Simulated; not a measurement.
# B2O3 (P3_121): G0W0 under other settings

A base run on B2O3 (P3_121), then changed inputs.

Main program and level: unnamed code; G0W0 on LDA, plane waves, PAW; PAW set soft_1.

### Step 1. Set-up

Symmetry: P3_121, No. 152, trigonal system. The conventional cell has a = 4.336 Å, b = 4.336 Å, c = 8.340 Å, α = 90.00°, β = 90.00°, γ = 120.00°. Nearest to B lie 3 O at 1.36 to 1.38 Å. O has 2 B at 1.37 to 1.38 Å nearest. Nearest to O lie 2 B at 1.36 Å. Farther neighbours and most contacts between anions are not listed.

The cell and positions come from the Crystallography Open Database and are kept as given unless a step says otherwise.

### Step 2. The base run: 6×6×2 mesh, 346 empty bands, screening to 108 eV, PAW set soft_1 files

Now the one-shot GW correction: screening in the RPA, then the self-energy of the levels asked for. This step takes PAW set soft_1 files.

input.yaml

```yaml
crystal:
  lattice:
    - [4.3358, 0.0, 0.0]
    - [-2.1679, 3.7549129457, 0.0]
    - [0.0, 0.0, 8.3397]
  atoms:
    - { symbol: B, position: [0.3954, 0.2299, 0.2244] }
    - { symbol: B, position: [0.7701, 0.1655, 0.5577333333] }
    - { symbol: B, position: [0.8345, 0.6046, 0.8910666667] }
    - { symbol: B, position: [0.2299, 0.3954, 0.7756] }
    - { symbol: B, position: [0.1655, 0.7701, 0.4422666667] }
    - { symbol: B, position: [0.6046, 0.8345, 0.1089333333] }
    - { symbol: O, position: [0.6009, 0.1477, 0.1282] }
    - { symbol: O, position: [0.8523, 0.4532, 0.4615333333] }
    - { symbol: O, position: [0.5468, 0.3991, 0.7948666667] }
    - { symbol: O, position: [0.1477, 0.6009, 0.8718] }
    - { symbol: O, position: [0.4532, 0.8523, 0.5384666667] }
    - { symbol: O, position: [0.3991, 0.5468, 0.2051333333] }
    - { symbol: O, position: [0.1607, 0.0, 0.3333333333] }
    - { symbol: O, position: [0.0, 0.1607, 0.6666666667] }
    - { symbol: O, position: [0.8393, 0.8393, 0.0] }
kpoints:
  mp_grid: { grid: [6, 6, 2] }
hamiltonian:
  xc: lda
  pseudopotentials: { kind: paw, paw: { folder: soft_1 }, xc_functional: pbe }
scf:
  occupations: { method: fixed }
gw:
  n_empty_bands: 346
  ecut_chi: 108
  qp_bands: [v4, c4]
  qp_kpoints: band_edges
  screening: { model: contour_deformation }
```

Run with:

```console
dft run input.yaml --threads 3 --pin off --max-ram 92160MiB --backend cuda --events-out ev --progress --plain --runs-dir out --devices 1 --max-vram 13GiB
```

Numbers of over 12 decimals in the logs are rounded to 6 here.

The program printed:

```text
GPUs: using 1 of 1 available (devices: 1).
Engine: dft, x86_64-unknown-linux-gnu
Pseudopotentials: kind: paw
Pseudopotential: B, paw, valence charge 3, recommended cutoff 420 eV (normal), soft_1/B.paw
Pseudopotential: O, paw, valence charge 6, recommended cutoff 420 eV (normal), soft_1/O.paw
Functional definition: SPW92
  exchange = slater_x
  correlation = pw_c
device memory: the entry about to start is reckoned to put 2.5 GiB on a device that reports 50.8 GiB free (of which the cap on the GPU budget leaves the run 13.0 GiB)
GPU FFT provider: cuFFT
GPU libraries: cuBLAS 13.8.2, cuFFT 12.4.0, cuSOLVER 12.3.4
Crystal: 15 atoms, lattice volume = 135.775 Å³
Basis set: ecut = 420 eV, 2685 PW (Γ)
Bands: 51, of which v1, the nominal top of the filled ones, is band 36 counted from 1 (35 counted from 0)
Symmetry: 6 space group operations
Space group: P3121 (ITA 152), of the structure as read, at distance tolerance 5.1e-5 Å
k-points: 14 of 72 (time reversal used)
Non-local potential: B, projectors of the file, l = 0: 2, l = 1: 2, l = 2: 1
Non-local potential: O, projectors of the file, l = 0: 2, l = 1: 2, l = 2: 1
PAW form: soft (Blöchl's): semilocal exchange-correlation on the pseudo side does not see the compensation charge
PAW frozen core: B, regenerated for the run's functional, and the local potential with it (the file was generated under x = pbe(κ = 0.804, μ = 0.219515), c = pbe(β = 0.066725))
PAW frozen core: O, regenerated for the run's functional, and the local potential with it (the file was generated under x = pbe(κ = 0.804, μ = 0.219515), c = pbe(β = 0.066725))
PAW one-centre angular grid: B, 110 points (default); XC on 64 Gauss nodes
PAW one-centre angular grid: O, 110 points (default); XC on 64 Gauss nodes
Initial density: superposition of atomic densities (chi_scale 0.1, normalization cell, long waves kept (reshape's long-wave potential 0.01 eV rms))
Initial wavefunctions: pseudopotential atomic-orbital guess
GPU buffer pool allocated for 54000 grid points (all kernels)
GPU transforms: local potential and band sums: pruned to the plane-wave sphere, on 30×30×60
Functional: x = slater, c = lda
SCF iter   1: F=—  HF=-5915.665306 eV  |F-HF|=—  |Δ(HF+E_count)|=         —  Δρ=1.29e-1  dr2=1.81e1  ethr=3.10e-3  ⟨swp⟩=4.9  Hψ=2492  notcnv=0  defer=177
preconditioner: auto → Resta (q_TF=auto, 2.455 Å⁻¹)  ε∞=3.1  [insulator: Δε(μ)=7.498 eV  Ē_g=18.845 eV  n_scr=36 (ndim 8)  ℏωp=27.0 eV  f_vac=0.000  ε∞_Penn≈3.1]
SCF iter   2: F=—  HF=-5910.566761 eV  |F-HF|=—  |Δ(HF+E_count)|=    5.10e0  Δρ=4.81e-2  dr2=1.80e0  ethr=3.10e-3  ⟨swp⟩=2.7  Hψ=1451  notcnv=0  defer=178
SCF iter   3: F=—  HF=-5910.032836 eV  |F-HF|=—  |Δ(HF+E_count)|=   5.34e-1  Δρ=2.03e-2  dr2=4.12e-1  ethr=2.49e-3  ⟨swp⟩=2.4  Hψ=724  notcnv=0  defer=179
[...]
NSCF: frozen V_eff on 14 k-points
G₀W₀ screening: q 1/14
[... further progress lines ...]
SCF converged after 9 iterations
Free energy (F): -5909.901060 eV
Harris-Foulkes:  -5909.901060 eV  (|F-HF|=1.95e-10)
Internal energy: -5909.901060 eV  (E = F + TS)
E sigma→0 (E₀):  -5909.901060 eV
Fermi energy:    2.345244 eV
--- Per-component energies (eV) ---
  E_band       = -335.452243
  E_kinetic    = 1818.276516
  E_local      = -4042.356225  (includes V_loc(G=0)·N_el)
  E_nonlocal   = 548.769901
  E_hartree    = 1402.795287
  E_xc         = -819.794124
  E_vxc        = -1033.230876  (∫ρ·V_xc dr)
  E_paw        = -1810.376976  (= ΣΔE_a)
  E_vpaw       = -432.511037  (= ΣTr[D̂ρ^β])
  E_aug_tail   = 0.007437  (compensation charges beyond the density's cutoff)
  E_ewald      = -3008.370174
  E_core_change = 1.147299  (= ΣΔE_core)
  E_smearing   = -0.000000  (= −TS)
  E_closure    = -0.000000  (closes the sum)
  Σ components = -5909.901060   (vs F -5909.901060, Δ=0.00e0)
--- Band table (eV; the first three rows and the last of 14) ---
  k-point 0: bands = [... 32 lower, 1.9017, 1.9017, 1.9920, 2.0630, 8.7965, 9.0088, 9.0088, 9.6839, ... 11 higher]
  k-point 1: bands = [... 32 lower, 1.8039, 1.8039, 2.1178, 2.1178, 8.6749, 8.6749, 9.4694, 10.6361, ... 11 higher]
  k-point 2: bands = [... 32 lower, 1.7817, 1.8724, 2.0739, 2.1600, 8.8696, 9.2018, 9.3463, 10.1598, ... 11 higher]
  k-point 13: bands = [... 32 lower, 1.9578, 1.9870, 2.2742, 2.2742, 9.3718, 10.3267, 10.3267, 11.4324, ... 11 higher]
--- G₀W₀: contour deformation, 5 samples at zero and on the imaginary axis and 2 off it, 72 q-points, 346 empty bands' worth ---
  eigenvalues of the whole cell's RPA ε∞ on this k-mesh (on a slab, of 1 + 4πα/V) = 2.7780, 2.8379, 2.8379; static W/v taken at q = 0 is 0.355896
  bands read: the sum over 382 bands ends inside a degenerate multiplet in 1 slot, whose members it reads at an even weight; the widest, k=13: bands 382 to 383 (counted from 1) at 1/2 each
  gw.qp_kpoints: band_edges: 14 of 14 stored k-points solved, in 1 pass; an edge of the gap read off the rows below is read off those points alone
    ik  band        ε_KS         Σx   Σc(E_QP)       V_xc       Z   E_QP_lin       E_QP  E_QP is
     0    33      1.9017   -26.8233     4.6514   -20.8595  0.7931     0.5717     0.5894  root
     0    34      1.9017   -26.8233     4.6514   -20.8595  0.7931     0.5717     0.5894  root
     0    35      1.9920   -26.4450     4.4854   -20.7359  0.7920     0.7526     0.7683  root
     0    36      2.0630   -25.8850     4.2357   -20.4699  0.7933     0.8698     0.8835  root
     0    37      8.7965    -8.7632    -4.1127   -14.6938  0.8307    10.6391    10.6144  root
     0    38      9.0088    -7.6068    -4.3480   -13.7686  0.8338    10.8478    10.8225  root
     0    39      9.0088    -7.6068    -4.3480   -13.7686  0.8338    10.8478    10.8225  root
     0    40      9.6839    -7.6514    -3.9380   -12.9217  0.8540    11.0275    11.0161  root
[...]
13    37      9.3718    -7.7294    -4.3901   -13.9666  0.8308    11.2466    11.2188  root
    13    38     10.3267    -8.0874    -4.6853   -14.7499  0.8215    12.3411    12.3038  root
    13    39     10.3267    -8.0874    -4.6853   -14.7499  0.8215    12.3411    12.3038  root
    13    40     11.4324    -9.0196    -4.6911   -15.7545  0.8140    13.5219    13.4762  root
```

Wall time 25 s (1 × NVIDIA H100 80GB HBM3 (shared by 6 runs) with 3 threads of AMD EPYC 7R13 (Zen 3), shared host); peak memory 1.7 GiB; 28 s of CPU time.

Numbers from this step:

```yaml
bands_summed: 382
rpa_eps_infinity_on_this_mesh_eigenvalues: 2.778, 2.838, 2.838
plane_waves_in_the_screening_matrix: 339
q_points_in_the_mesh: 72
g0w0_gap_on_the_mesh: 9.328 eV
k_of_the_valence_top: 0.1667, 0.3333, -0.5
k_of_the_conduction_bottom: 0, 0, -0.5
starting_gap_on_the_mesh: 6.330 eV
z_at_the_valence_top: 0.7936
z_at_the_conduction_bottom: 0.8346
least_direct_g0w0_gap_on_the_computed_points: 9.599 eV
```

The gap on the mesh goes from 6.33 eV to 9.33 eV, a correction of +3.00 eV. Between the two edge states, bare exchange in place of the xc potential would open the gap by 11.79 eV, and correlation takes back 8.79 eV.

### Step 3. Variant: wider window of levels

Edit input.yaml of step 2 so:

```diff
@@ -29,6 +29,6 @@
 gw:
-  n_empty_bands: 346
-  ecut_chi: 108
-  qp_bands: [v4, c4]
-  qp_kpoints: band_edges
+  n_empty_bands: 308
+  ecut_chi: 100
+  qp_bands: [v6, c4]
+  qp_kpoints: [[0, 0, 0]]
   screening: { model: contour_deformation }
```

The program printed:

```text
GPUs: using 1 of 1 available (devices: 1).
[...]
GPU FFT provider: cuFFT
GPU libraries: cuBLAS 13.8.2, cuFFT 12.4.0, cuSOLVER 12.3.4
Crystal: 15 atoms, lattice volume = 135.775 Å³
Basis set: ecut = 420 eV, 2685 PW (Γ)
Bands: 51, of which v1, the nominal top of the filled ones, is band 36 counted from 1 (35 counted from 0)
[... 1 set-up line as in the run before ...]
[...]
k-points: 14 of 72 (time reversal used)
[...]
GPU buffer pool allocated for 54000 grid points (all kernels)
[...]
SCF iter   1: F=—  HF=-5915.665306 eV  |F-HF|=—  |Δ(HF+E_count)|=         —  Δρ=1.29e-1  dr2=1.81e1  ethr=3.10e-3  ⟨swp⟩=4.9  Hψ=2492  notcnv=0  defer=177
[...]
SCF iter   9: F=-5909.901060 eV  HF=-5909.901060 eV  |F-HF|=1.95e-10  |Δ(HF+E_count)|=   4.06e-8  Δρ=1.14e-6  dr2=1.51e-9  ethr=1.39e-10  ⟨swp⟩=14.6  Hψ=3551  notcnv=0
SCF 1 converged in 9 iterations: F = -5909.901060 eV  dr2 = 1.51e-9
[...]
NSCF: frozen V_eff on 14 k-points
[...]
G₀W₀ screening: q 1/14
[... further progress lines ...]
SCF converged after 9 iterations
Free energy (F): -5909.901060 eV
[...]
Internal energy: -5909.901060 eV  (E = F + TS)
E sigma→0 (E₀):  -5909.901060 eV
Fermi energy:    2.345244 eV
[...]
--- Band table (eV; the first three rows and the last of 14) ---
  k-point 0: bands = [... 32 lower, 1.9017, 1.9017, 1.9920, 2.0630, 8.7965, 9.0088, 9.0088, 9.6839, ... 11 higher]
  k-point 1: bands = [... 32 lower, 1.8039, 1.8039, 2.1178, 2.1178, 8.6749, 8.6749, 9.4694, 10.6361, ... 11 higher]
  k-point 2: bands = [... 32 lower, 1.7817, 1.8724, 2.0739, 2.1600, 8.8696, 9.2018, 9.3463, 10.1598, ... 11 higher]
  k-point 13: bands = [... 32 lower, 1.9578, 1.9870, 2.2742, 2.2742, 9.3718, 10.3267, 10.3267, 11.4324, ... 11 higher]
[...]
0    31      1.5915   -26.4508     4.6215   -20.5836  0.7938     0.3291     0.3458  root
     0    32      1.5915   -26.4508     4.6215   -20.5836  0.7938     0.3291     0.3458  root
     0    33      1.9017   -26.8233     4.6894   -20.8595  0.7938     0.6107     0.6274  root
     0    34      1.9017   -26.8233     4.6894   -20.8595  0.7938     0.6107     0.6274  root
     0    35      1.9920   -26.4450     4.5213   -20.7359  0.7928     0.7894     0.8042  root
     0    36      2.0630   -25.8850     4.2709   -20.4699  0.7942     0.9058     0.9187  root
     0    37      8.7965    -8.7632    -4.0754   -14.6938  0.8311    10.6775    10.6516  root
     0    38      9.0088    -7.6068    -4.3127   -13.7686  0.8343    10.8842    10.8578  root
     0    39      9.0088    -7.6068    -4.3127   -13.7686  0.8343    10.8842    10.8578  root
     0    40      9.6839    -7.6514    -3.9291   -12.9217  0.8544    11.0366    11.0250  root
```

It took 21 s on 1 × NVIDIA H100 80GB HBM3 (shared by 6 runs) with 3 threads; peak memory 1.4 GiB; 34 s of CPU time.

Absolute levels on the run's own zero. QP, by row:

```
k index  band  KS (eV)  Sigma_x (eV)  Sigma_c (eV)  Vxc (eV)       Z  QP linearised (eV)  QP (eV)  source  doubts
      0    31    1.591        -26.45         4.622    -20.58  0.7938              0.3291   0.3458    root        
      0    32    1.591        -26.45         4.622    -20.58  0.7938              0.3291   0.3458    root        
      0    33    1.902        -26.82         4.689    -20.86  0.7938              0.6107   0.6274    root        
      0    34    1.902        -26.82         4.689    -20.86  0.7938              0.6107   0.6274    root        
      0    35    1.992        -26.45         4.521    -20.74  0.7928              0.7894   0.8042    root        
      0    36    2.063        -25.89         4.271    -20.47  0.7942              0.9058   0.9187    root        
      0    37    8.796        -8.763        -4.075    -14.69  0.8311               10.68    10.65    root        
      0    38    9.009        -7.607        -4.313    -13.77  0.8343               10.88    10.86    root        
      0    39    9.009        -7.607        -4.313    -13.77  0.8343               10.88    10.86    root        
      0    40    9.684        -7.651        -3.929    -12.92  0.8544               11.04    11.03    root
```

Against the base:

```
              setting        base      variant
          empty bands         346          308
screening cutoff (eV)         108          100
         levels asked    v4 to c4     v6 to c4
         points asked  band edges  [[0, 0, 0]]
```

### Step 4. Variant: accuracy level

Edit input.yaml of step 3 so:

```diff
@@ -31,4 +31,5 @@
   ecut_chi: 100
-  qp_bands: [v6, c4]
-  qp_kpoints: [[0, 0, 0]]
+  qp_bands: [v4, c4]
+  qp_kpoints: band_edges
   screening: { model: contour_deformation }
+accuracy: high
```

The program printed:

```text
GPUs: using 1 of 1 available (devices: 1).
[...]
GPU FFT provider: cuFFT
GPU libraries: cuBLAS 13.8.2, cuFFT 12.4.0, cuSOLVER 12.3.4
Crystal: 15 atoms, lattice volume = 135.775 Å³
Basis set: ecut = 420 eV, 2685 PW (Γ)
Bands: 51, of which v1, the nominal top of the filled ones, is band 36 counted from 1 (35 counted from 0)
[... 1 set-up line as in the run before ...]
[...]
k-points: 14 of 72 (time reversal used)
[...]
GPU buffer pool allocated for 82944 grid points (all kernels)
[...]
SCF iter   1: F=—  HF=-5915.665311 eV  |F-HF|=—  |Δ(HF+E_count)|=         —  Δρ=1.29e-1  dr2=1.81e1  ethr=3.10e-3  ⟨swp⟩=4.9  Hψ=2492  notcnv=0  defer=177
[...]
SCF iter   9: F=-5909.901064 eV  HF=-5909.901064 eV  |F-HF|=1.91e-10  |Δ(HF+E_count)|=   4.06e-8  Δρ=1.14e-6  dr2=1.51e-9  ethr=1.39e-10  ⟨swp⟩=14.6  Hψ=3551  notcnv=0
SCF 1 converged in 9 iterations: F = -5909.901064 eV  dr2 = 1.51e-9
[...]
G₀W₀ screening: q 1/14
[... further progress lines ...]
SCF converged after 9 iterations
Free energy (F): -5909.901064 eV
[...]
Internal energy: -5909.901064 eV  (E = F + TS)
E sigma→0 (E₀):  -5909.901064 eV
Fermi energy:    2.345244 eV
[...]
--- Band table (eV; the first three rows and the last of 14) ---
  k-point 0: bands = [... 32 lower, 1.9017, 1.9017, 1.9920, 2.0630, 8.7965, 9.0088, 9.0088, 9.6839, ... 11 higher]
  k-point 1: bands = [... 32 lower, 1.8039, 1.8039, 2.1178, 2.1178, 8.6749, 8.6749, 9.4694, 10.6361, ... 11 higher]
  k-point 2: bands = [... 32 lower, 1.7817, 1.8724, 2.0739, 2.1600, 8.8696, 9.2018, 9.3463, 10.1598, ... 11 higher]
  k-point 13: bands = [... 32 lower, 1.9578, 1.9870, 2.2742, 2.2742, 9.3718, 10.3267, 10.3267, 11.4324, ... 11 higher]
[...]
0    33      1.9017   -26.8233     4.6893   -20.8595  0.7938     0.6106     0.6273  root
     0    34      1.9017   -26.8233     4.6893   -20.8595  0.7938     0.6106     0.6273  root
     0    35      1.9920   -26.4450     4.5211   -20.7359  0.7927     0.7892     0.8041  root
     0    36      2.0630   -25.8850     4.2707   -20.4699  0.7942     0.9056     0.9186  root
     0    37      8.7965    -8.7632    -4.0757   -14.6938  0.8311    10.6773    10.6514  root
     0    38      9.0088    -7.6068    -4.3129   -13.7686  0.8343    10.8840    10.8576  root
     0    39      9.0088    -7.6068    -4.3129   -13.7686  0.8343    10.8840    10.8576  root
     0    40      9.6839    -7.6514    -3.9292   -12.9217  0.8544    11.0365    11.0250  root
[...]
13    37      9.3718    -7.7294    -4.3540   -13.9666  0.8313    11.2839    11.2549  root
    13    38     10.3267    -8.0874    -4.6457   -14.7499  0.8220    12.3825    12.3435  root
    13    39     10.3267    -8.0874    -4.6457   -14.7499  0.8220    12.3825    12.3435  root
    13    40     11.4324    -9.0196    -4.6506   -15.7545  0.8146    13.5645    13.5167  root
```

It took 35 s on 1 × NVIDIA H100 80GB HBM3 (shared by 6 runs) with 3 threads; peak memory 1.6 GiB.

The G0W0 gap on the mesh is 9.324 eV.

Against the base:

```
              setting  base  variant
          empty bands   346      308
screening cutoff (eV)   108      100
             accuracy     -     high
```

```
                                    quantity  variant   base
                    starting gap on the mesh    6.330  6.330
                        G0W0 gap on the mesh    9.324  9.328
least direct G0W0 gap on the computed points    9.597  9.599
                        Z at the valence top    0.794  0.794
                  Z at the conduction bottom    0.835  0.835
```

### Step 5. Summary of results

| Quantity | Value |
| --- | --- |
| base | 9.33 eV, 25 s |
| wider window of levels | direct gap at the listed points 9.73 eV, 21 s |
| accuracy level | 9.32 eV, 35 s |

Wider window of levels: only the listed points were computed; the least direct gap there is 9.73 eV, with empty bands, screening cutoff, levels asked and points asked changed against the base. Accuracy level: the gap moves by −0.004 eV. The variant differs from the base in empty bands, screening cutoff and accuracy together, so the change can't be laid to one of them. All runs here use a coarse mesh and modest cutoffs; they test settings and are not final values. The 6×6×2 mesh is coarse for this cell (its supercell is 17 Å along the shortest edge). The RPA ε∞ on it, from the LDA start, is 2.78 and 2.84; such meshes misread the long-range screening, most where the gap is narrow.

[Paths, hosts, dates, memory and timing lines, banners, echoed tables and standing remarks are left out of the program output.]

[Logs are printed without paths, hosts, clocks, repeated set-up lines and the standing remarks that a program may print on its own settings, such as how far it seeks lower states.]

[Runs of the session that timed out or met a known fault of the program may be left out.]

[Cells called generated may have been cut or substituted from an entry of the Crystallography Open Database or the Materials Project.]

[Hosts, paths, dates, database ids (printed as entryN), source tags and the programs' standing remarks are cut or masked in the printed files.]
